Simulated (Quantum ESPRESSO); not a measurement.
Records of electronic-structure calculations.

```json
{"subject": "AlN (P6_3mc): converging a phonon run", "lattice_ang": [[3.082, 0.0, 0.0], [-1.541, 2.6691, 0.0], [0.0, 0.0, 4.9333]], "atoms": [["Al", 0.3333, 0.6667, 0.999], ["Al", 0.6667, 0.3333, 0.499], ["N", 0.3333, 0.6667, 0.381], ["N", 0.6667, 0.3333, 0.881]], "method": "DFT LDA, scalar-relativistic, plane waves, PseudoDojo norm-conserving pseudopotentials", "program": "Quantum ESPRESSO 7.5", "settings_of_one_run": "cutoff 84 Ry, 9×9×6 k-mesh, fixed occupations, response threshold 1.00e-18, field response on, q point (0, 0, 0)", "notes": "The database entry behind the starting cell differs from later determinations by our own check (inner coordinate u about 0.002 short). Loose values of tr2_ph turn the lowest mode imaginary, an artefact that vanishes at the tightest setting. These are harmonic frequencies at zero temperature: anharmonic shifts and linewidths and thermal expansion are left out.", "results": {"space_group_after_relaxation": "P6_3mc", "volume_per_atom": "10.1 Å³", "gap_on_the_k_mesh": "4.49 eV", "highest_optical_zone_centre_mode_no_lo_to_term": "735.9 cm⁻¹", "lowest_optical_zone_centre_mode": "241.6 cm⁻¹", "highest_mode_moved_by_the_lo_to_term": "920.8 cm⁻¹", "mean_high_frequency_dielectric_constant": "4.42", "largest_born_charge_in_size_third_of_the_trace": "2.56 e", "mean_static_dielectric_constant": "8.38", "imaginary_optical_modes_at_the_zone_centre_no_q_mesh_in_this_session": "none", "shift_between_the_two_tightest_values_of_ecutwfc": "0.090 cm⁻¹", "shift_between_the_two_tightest_values_of_k_divisions": "0 cm⁻¹", "shift_between_the_two_tightest_values_of_ecutrho_ecutwfc": "0 cm⁻¹", "shift_between_the_two_tightest_values_of_conv_thr": "0.040 cm⁻¹", "shift_between_the_two_tightest_values_of_tr2_ph": "0 cm⁻¹", "cheapest_settings_within_5_cm_minus1_each": "55 Ry, 3×3×2 k-points, tr2_ph 1e-12"}}
```

Measured cost of this study's runs, whether or not they are used above (LDA, AlN, 4 atoms), on shared hosts:

| program | run | k-mesh | cutoff | hardware | runs | wall time |
| --- | --- | --- | --- | --- | --- | --- |
| Quantum ESPRESSO's pw.x | SCF | 2×2×1 to 13×13×9 | 29 Ry to 105 Ry | 8 MPI ranks of Arm Neoverse V1 | 25 | 1.2 to 19 s each |
| Quantum ESPRESSO's pw.x | cell relaxation | 9×9×6 | 101 Ry | 8 MPI ranks of Arm Neoverse V1 | 1 | 41 s |
| Quantum ESPRESSO's ph.x | phonons by linear response | 3×3×2 to 13×13×9 | 55 Ry to 105 Ry | 8 MPI ranks of Arm Neoverse V1 | 19 | 9.9 s to 5.1 min each |
| Quantum ESPRESSO's dynmat.x | zone-centre modes, IR and Raman | 9×9×6 | 84 Ry | 1 thread of Arm Neoverse V1 | 4 | 0.46 s each |
| Quantum ESPRESSO's ph.x | phonons by linear response (altered settings) | 2×2×1 to 9×9×6 | 29 Ry to 84 Ry | 8 MPI ranks of Arm Neoverse V1 | 14 | 9.2 s to 2.3 min each |

Each time is that of one step. Some steps read the files of earlier runs, which need not all be listed here.

[Host names and launcher messages were left out of these logs when they were recorded.]

[Logs are printed without paths, hosts, clocks, repeated set-up lines and the standing remarks that a program may print on its own settings, such as how far it seeks lower states.]

[Hosts, paths, dates, database ids (printed as entryN), source tags and the programs' standing remarks are cut or masked in the printed files.]
